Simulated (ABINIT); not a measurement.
# InP (F-43m): changed settings of a GW run in ABINIT, part 2 of 2

A base run on InP (F-43m), then changed inputs.

ABINIT 10.8.3.22 (patched build); LDA and many-body steps on it, plane waves. Known limits of the many-body steps: not at the basis limit; exchange with frozen shells missing; screening runs away on this mesh; no spin-orbit coupling; coarse k mesh.

So far. Step 3 (Base): The gap on the mesh goes from 0.48 eV to 1.00 eV, a correction of +0.51 eV. Step 4 (No symmetry in the self-energy): Against G0W0 in ABINIT (4×4×4 mesh, 25 bands, screening to 87.1 eV, Godby-Needs plasmon pole), the gap moves by −0.001 eV.

The database entry behind the starting cell differs from later determinations by our own check (0.1 to 0.3 % short, probably kX units), so it need not match the best structure at ambient conditions.

## Step 6: Fewer bands in the self-energy

Level of this step: G0W0 on LDA, plane waves, norm-conserving pseudopotentials (ABINIT).

run.abi reads:

```
acell 3*1.0 Angstrom
rprim 
  -0.000000000000 2.930500000000 2.930500000000
  2.930500000000 -0.000000000000 2.930500000000
  2.930500000000 2.930500000000 -0.000000000000
ntypat 2
znucl 49 15
natom 2
typat 1 2
xred 
  0.000000000000 0.000000000000 0.000000000000
  0.250000000000 0.250000000000 0.250000000000
pp_dirpath "pseudos"
pseudos "In.upf, P.upf"
ecut 31
ngkpt 4 4 4
nshiftk 1
shiftk 0 0 0
kptopt 1
chksymbreak 0
istwfk *1
occopt 1
irdwfk 1
optdriver 4
nband 23
gwcalctyp 0
ecutsigx 31
symsigma 1
nkptgw 1
kptgw 
  0.0000000000 0.0000000000 0.0000000000
bdgw 
  7 13
ecuteps 3.2
irdscr 1
ppmodel 1
indata_prefix "in"
outdata_prefix "out"
tmpdata_prefix "tmp"
```

Started as:

```console
> abinit run.abi > log
```

The program printed:

```text
.Version 10.8.3.22 of ABINIT. v10.8.2 released Aug 2026.

 Symmetries : space group F-4 3 m (#216); Bravais cF (face-center cubic)
[... echo of the input left out ...]
== DATASET  1 ==================================================================
-   mpi_nproc: 1, omp_nthreads: -1 (-1 if OMP is not activated)

--- !DatasetInfo
iteration_state: {dtset: 1, }
dimensions: {natom: 2, nkpt: 8, mband: 23, nsppol: 1, nspinor: 1, nspden: 1, mpw: 2826, }
cutoff_energies: {ecut:  31.0, pawecutdg:  -1.0, }
electrons: {nelect:   1.80000000E+01, charge:   0.00000000E+00, occopt:   1.00000000E+00, tsmear:   1.00000000E-02, }

 SIGMA: Calculation of the GW corrections

 Based on a program developped by R.W. Godby, V. Olevano, G. Onida, and L. Reining.
 Incorporated in ABINIT by V. Olevano, G.-M. Rignanese, and M. Torrent.
.Using double precision arithmetic ; gwpc =  8

[... cell and pseudopotentials left out ...]
--------------------------------------------------------------------------------

 ==== K-mesh for the wavefunctions ====
 Number of points in the irreducible wedge :     8
[... list of points left out ...]
 Together with 24 symmetry operations and time-reversal symmetry
 yields    64 points in the full Brillouin Zone.

 ==== Q-mesh for screening function ====
 Number of points in the irreducible wedge :     8
[... list of points left out ...]
 Together with 24 symmetry operations and time-reversal symmetry
 yields    64 points in the full Brillouin Zone.

 vcoul_init : cutoff-mode = AUXILIARY_FUNCTION
 q-points for optical limit:   1
     1)      0.000010    0.000020    0.000030
 setmesh: FFT mesh size selected  =    40x   40x   40
          total number of points  =        64000

 Number of electrons calculated from density =   18.0000; Expected =   18.0000
[...]
number of q-points in BZ                           64
 number of frequencies for dSigma/dE                 9
 frequency step for dSigma/dE [eV]                0.25
 number of omega for Sigma on real axis              0
 max omega for Sigma on real axis  [eV]           0.00
 zcut for avoiding poles [eV]                     0.10

 EPSILON^-1 parameters (SCR file):
 dimension of the eps^-1 matrix on file             89
 dimension of the eps^-1 matrix used                89
 number of plane-waves for wavefunctions          2741
 number of bands                                    25
 number of q-points in IBZ                           8
 number of frequencies                               2
 number of real frequencies                          1
 number of imag frequencies                          1

 matrix elements of self-energy operator (all in [eV])

 Perturbative Calculation

--- !SelfEnergy_ee
iteration_state: {dtset: 1, }
kpoint     : [   0.000,    0.000,    0.000, ]
spin       : 1
KS_gap     :    0.483
QP_gap     :    1.001
Delta_QP_KS:    0.518
data: !SigmaeeData |
     Band     E0 <VxcDFT>   SigX SigC(E0)      Z dSigC/dE  Sig(E)    E-E0       E
        7   4.304 -12.469 -14.141   2.186   0.773  -0.293 -12.072   0.397   4.702
        8   4.304 -12.469 -14.141   2.186   0.773  -0.293 -12.072   0.397   4.702
        9   4.304 -12.469 -14.141   2.186   0.773  -0.293 -12.072   0.397   4.702
       10   4.788 -11.577  -7.635  -2.783   0.789  -0.267 -10.661   0.915   5.703
       11   8.264 -10.509  -6.421  -3.044   0.798  -0.253  -9.676   0.834   9.098
       12   8.264 -10.509  -6.421  -3.044   0.798  -0.253  -9.676   0.834   9.098
       13   8.264 -10.509  -6.421  -3.044   0.798  -0.253  -9.676   0.834   9.098

== END DATASET(S) ==============================================================
================================================================================

 -outvars: echo values of variables after computation  --------
           etotal      0.0000000000E+00
            nband          23
             nkpt           8
          spgroup         216
 [... the other variables as echoed above ...]

 Calculation completed.
```

It took 2.4 s on 1 MPI rank of Arm Neoverse V2, shared host; peak memory 0.17 GiB.

Numbers from this step:

```
G0W0 gap on the points computed              : 1.001 eV
starting gap on the mesh                     : 0.4833 eV
k of the valence top                         : 0, 0, 0
k of the conduction bottom                   : 0, 0, 0
Z at the valence top                         : 0.773
Z at the conduction bottom                   : 0.789
least direct G0W0 gap on the computed points : 1.001 eV
```

## Step 7: Broadening of the poles

Edit run.abi of step 6 so:

```diff
@@ -24,3 +24,3 @@
 optdriver 4
-nband 23
+nband 25
 gwcalctyp 0
@@ -36,2 +36,3 @@
 ppmodel 1
+zcut 0.01 eV
 indata_prefix "in"
```

Started as:

```console
> abinit run.abi > log
```

The program printed:

```text
.Version 10.8.3.22 of ABINIT. v10.8.2 released Aug 2026.

 Symmetries : space group F-4 3 m (#216); Bravais cF (face-center cubic)
[... echo of the input left out ...]
== DATASET  1 ==================================================================
-   mpi_nproc: 1, omp_nthreads: -1 (-1 if OMP is not activated)

--- !DatasetInfo
iteration_state: {dtset: 1, }
dimensions: {natom: 2, nkpt: 8, mband: 25, nsppol: 1, nspinor: 1, nspden: 1, mpw: 2826, }
cutoff_energies: {ecut:  31.0, pawecutdg:  -1.0, }
[...]
11   8.264 -10.509  -6.421  -3.136   0.795  -0.258  -9.752   0.757   9.021
       12   8.264 -10.509  -6.421  -3.136   0.795  -0.258  -9.752   0.757   9.021
       13   8.264 -10.509  -6.421  -3.136   0.795  -0.258  -9.752   0.757   9.021

== END DATASET(S) ==============================================================
================================================================================

 -outvars: echo values of variables after computation  --------
           etotal      0.0000000000E+00
            nband          25
             nkpt           8
          spgroup         216
 [... the other variables as echoed above ...]

 Calculation completed.
```

Wall time 2.5 s (1 MPI rank); peak memory 0.17 GiB.

This step gave:

```
G0W0 gap on the points computed              : 0.9970 eV
starting gap on the mesh                     : 0.4833 eV
k of the valence top                         : 0, 0, 0
k of the conduction bottom                   : 0, 0, 0
least direct G0W0 gap on the computed points : 0.9970 eV
```

Against G0W0 in ABINIT (4×4×4 mesh, 25 bands, screening to 87.1 eV, Godby-Needs plasmon pole), the gap moves by +0.000 eV.

## Step 8: Unknown plasmon-pole model

Edit run.abi of step 7 so:

```diff
@@ -35,4 +35,3 @@
 irdscr 1
-ppmodel 1
-zcut 0.01 eV
+ppmodel 7
 indata_prefix "in"
```

Started as:

```console
> abinit run.abi > log
```

The program printed:

```text
.Version 10.8.3.22 of ABINIT. v10.8.2 released Aug 2026.

 Symmetries : space group F-4 3 m (#216); Bravais cF (face-center cubic)
================================================================================
 Values of the parameters that define the memory need of the present run
     intxc =       0    ionmov =       0      iscf =       7    lmnmax =       6
     lnmax =       6     mgfft =      40  mpssoang =       3    mqgrid =    3001
     natom =       2  nloc_mem =       1    nspden =       1   nspinor =       1
    nsppol =       1      nsym =      24    n1xccc =    2501    ntypat =       2
    occopt =       1   xclevel =       1
-    mband =          25        mffmem =           1         mkmem =           8
       mpw =        2826          nfft =       64000          nkpt =           8
================================================================================
  Rough estimation (10% accuracy) of disk space for files :
================================================================================

--------------------------------------------------------------------------------
------------- Echo of variables that govern the present computation ------------
--------------------------------------------------------------------------------
 -outvars: echo values of preprocessed input variables --------
            acell      1.8897261259E+00  1.8897261259E+00  1.8897261259E+00 Bohr

             bdgw           7      13
      chksymbreak           0
             ecut      3.10000000E+01 Hartree
          ecuteps      3.20000000E+00 Hartree
         ecutsigx      3.10000000E+01 Hartree
          ecutwfn      3.10000000E+01 Hartree
-          fftalg         112
           irdscr           1
           irdwfk           1

              ixc       -1012
[...]
--- l  ekb(1:nproj) -->
[...]
pspatm: atomic psp has been read  and splines computed

- P Generated using ONCVPSP code by D. R. Hamann
- 15.00000   5.00000  180309                  znucl, zion, pspdat
12 -1012 2 -1 1298                            pspcod,pspxc,lmax,lloc,mmax
     nproj     2     2     2
  pspatm : epsatm=    7.03163270
         --- l  ekb(1:nproj) -->
[...]
1    3.452929    0.907117
             2   -3.024864   -0.802189
 pspatm: atomic psp has been read  and splines computed

   5.80935515E+02                                ecore*ucvol(ha*bohr**3)
--------------------------------------------------------------------------------

 ==== K-mesh for the wavefunctions ====
 Number of points in the irreducible wedge :     8
 Reduced coordinates and weights :

     1)     0.00000000E+00  0.00000000E+00  0.00000000E+00       0.01563
     2)     2.50000000E-01  0.00000000E+00  0.00000000E+00       0.12500
     3)     5.00000000E-01  0.00000000E+00  0.00000000E+00       0.06250
[...]
Together with 24 symmetry operations and time-reversal symmetry
 yields    64 points in the full Brillouin Zone.

 ==== Q-mesh for screening function ====
 Number of points in the irreducible wedge :     8
 Reduced coordinates and weights :

[...]
7)     5.00000000E-01  5.00000000E-01  0.00000000E+00       0.04688
     8)    -2.50000000E-01  5.00000000E-01  2.50000000E-01       0.09375

 Together with 24 symmetry operations and time-reversal symmetry
 yields    64 points in the full Brillouin Zone.

 vcoul_init : cutoff-mode = AUXILIARY_FUNCTION
 q-points for optical limit:   1
     1)      0.000010    0.000020    0.000030
 setmesh: FFT mesh size selected  =    40x   40x   40
          total number of points  =        64000

 Number of electrons calculated from density =   18.0000; Expected =   18.0000
 average of density, n =  0.052993
 r_s =    1.6516
 omega_plasma =   22.2058 [eV]

--- !BUG
message: |
    Wrong ppm%model: 7

  Action: contact ABINIT group (please attach the output of `abinit -b`)

--- from the log ---
Wrong ppm%model: 7
```

It took 1.5 s on 1 MPI rank; peak memory 0.15 GiB.

The run stopped with an error after 1.5 s.

The program's words: Wrong ppm%model: 7

The fault put into this input: unknown plasmon-pole model.

## Step 9: A keyword of another program

Edit run.abi of step 8 so:

```diff
@@ -35,3 +35,4 @@
 irdscr 1
-ppmodel 7
+ppmodel 1
+ENCUTGW 100
 indata_prefix "in"
```

Started as:

```console
> abinit run.abi > log
```

The program printed:

```text
.Version 10.8.3.22 of ABINIT. v10.8.2 released Aug 2026.

 Symmetries : space group F-4 3 m (#216); Bravais cF (face-center cubic)
================================================================================
 Values of the parameters that define the memory need of the present run
     intxc =       0    ionmov =       0      iscf =       7    lmnmax =       6
     lnmax =       6     mgfft =      40  mpssoang =       3    mqgrid =    3001
     natom =       2  nloc_mem =       1    nspden =       1   nspinor =       1
    nsppol =       1      nsym =      24    n1xccc =    2501    ntypat =       2
    occopt =       1   xclevel =       1
-    mband =          25        mffmem =           1         mkmem =           8
       mpw =        2826          nfft =       64000          nkpt =           8
================================================================================
  Rough estimation (10% accuracy) of disk space for files :
================================================================================

--------------------------------------------------------------------------------
------------- Echo of variables that govern the present computation ------------
--------------------------------------------------------------------------------
 -outvars: echo values of preprocessed input variables --------
            acell      1.8897261259E+00  1.8897261259E+00  1.8897261259E+00 Bohr

             bdgw           7      13
      chksymbreak           0
             ecut      3.10000000E+01 Hartree
          ecuteps      3.20000000E+00 Hartree
         ecutsigx      3.10000000E+01 Hartree
          ecutwfn      3.10000000E+01 Hartree
-          fftalg         112
           irdscr           1
           irdwfk           1

              ixc       -1012
[...]
5.00000000E-01  0.00000000E+00  0.00000000E+00
                       2.50000000E-01  2.50000000E-01  0.00000000E+00
[...]
kptrlatt        4    0    0      0    4    0      0    0    4
          kptrlen      3.13267674E+01
P           mkmem           8
            natom           2
            nband          25
            ngfft          40      40      40
             nkpt           8
           nkptgw           1
           npweps          89
          npwsigx        2741
           npwwfn        2741
             nsym          24
           ntypat           2
              occ      2.000000  2.000000  2.000000  2.000000  2.000000  2.000000
                       2.000000  2.000000  2.000000  0.000000  0.000000  0.000000
                       0.000000  0.000000  0.000000  0.000000  0.000000  0.000000
                       0.000000  0.000000  0.000000  0.000000  0.000000  0.000000
                       0.000000
        optdriver           4
            rprim     -0.0000000000E+00  2.9305000000E+00  2.9305000000E+00
[...]
2.9305000000E+00  2.9305000000E+00 -0.0000000000E+00
          spgroup         216

             xred      0.0000000000E+00  0.0000000000E+00  0.0000000000E+00
                       2.5000000000E-01  2.5000000000E-01  2.5000000000E-01
            znucl       49.00000   15.00000

================================================================================

 chkinp: Checking input parameters for consistency.

--- !ERROR
message: |
    Found token: `ENCUTGW` in the input file.
    This name is not one of the registered input variable names (see
    Action: check your input file. Perhaps you mistyped the input variable,
    or specified "img", although this was not permitted for this input variable.

--- from the log ---
Found token: `ENCUTGW` in the input file.
    This name is not one of the registered input variable names (see
    Action: check your input file. Perhaps you mistyped the input variable,
    or specified "img", although this was not permitted for this input variable.
```

The job ended after 0.18 s (1 MPI rank; peak memory 0.05 GiB).

The run stopped with an error after 0.18 s.

The program's words: Found token: `ENCUTGW` in the input file. This name is not one of the registered input variable names (see Action: check your input file. Perhaps you mistyped the input variable, or specified "img", although this was not permitted for this input variable.

The fault put into this input: a keyword of another program.

## Step 10: Side by side

Times are wall times on 1 MPI rank of Arm Neoverse V2, shared host, good to a factor of about two. A run's time includes the screening step that it read.

| run | mesh | bands | screening cutoff (eV) | DFT gap (eV) | gap on the mesh (eV) | direct (eV) | ε∞ used | time |
| --- | --- | --- | --- | --- | --- | --- | --- | --- |
| base | 4×4×4 | 25 | 87.1 | 0.483 | 0.997 | 0.997 | 104.62 | 8.8 s |
| no symmetry in the self-energy | 4×4×4 | 25 | 87.1 | 0.483 | 0.996 | 0.996 | 104.62 | 15 s |
| smaller part of the screening matrix | 4×4×4 | 25 | 43.5 | 0.483 | 0.923 | 0.923 | 104.62 | 8.4 s |
| fewer bands in the self-energy | 4×4×4 | 23 | 87.1 | 0.483 | 1.001 | 1.001 | 104.62 | 8.7 s |
| broadening of the poles | 4×4×4 | 25 | 87.1 | 0.483 | 0.997 | 0.997 | 104.62 | 8.8 s |

## Step 11: Summary of results

```json
{
  "base": "0.997 eV",
  "no symmetry in the self-energy": "0.996 eV",
  "smaller part of the screening matrix": "0.923 eV",
  "fewer bands in the self-energy": "1.001 eV",
  "broadening of the poles": "0.997 eV",
  "known limits": "not at the basis limit; exchange with frozen shells missing; screening runs away on this mesh; no spin-orbit coupling; coarse k mesh"
}
```

What this shows: No symmetry in the self-energy: no change against base (keys changed: symsigma). Smaller part of the screening matrix: −0.074 eV against base (keys changed: ecuteps). Fewer bands in the self-energy: +0.004 eV against base (keys changed: nband). Broadening of the poles: no change against base (keys changed: zcut). Bands and cutoff are finite, so the gap is not at the basis limit. The miss can reach some tenths of an eV and take either sign; the mesh is an error of its own. In the G0W0 runs levels were corrected at 1 k point alone, so a gap called «on the mesh» is the least over those, and an edge elsewhere would be missed. The 4×4×4 mesh is coarse for this cell, which bears on the long-range parts of exchange and screening. The norm-conserving file of at least one element keeps a d shell over frozen s and p shells of the same row. Exchange with those shells is missing from the self-energy, an error of 0.3 to 0.9 eV in cases checked, whose sign depends on which edge lies on those atoms. For the LDA start: On this mesh the RPA ε∞ passes 90, more than nearly any semiconductor shows; a coarse mesh does this where one point with a narrow direct gap carries much weight. The screening is then too strong, and the G0W0 gap should not be taken as the material's. The many-body steps are scalar-relativistic: spin-orbit coupling is not in them.

[Paths, hosts, dates, memory and timing lines, banners, echoed tables and standing remarks are left out of the program output.]

[Logs are printed without paths, hosts, clocks, repeated set-up lines and the standing remarks that a program may print on its own settings, such as how far it seeks lower states.]

[Runs of the session that timed out or met a known fault of the program may be left out.]

[Hosts, paths, dates, database ids (printed as entryN), source tags and the programs' standing remarks are cut or masked in the printed files.]

[G0W0 gaps are taken among the corrected bands and points alone; a level outside them can change the order at an edge.]

[Where the unnamed code stands beside ABINIT at settings called matched, ABINIT's density can come from a denser mesh and the files from another edition; pairs whose starting gaps differed by over 0.03 eV were left out, so agreement reads better than it is.]
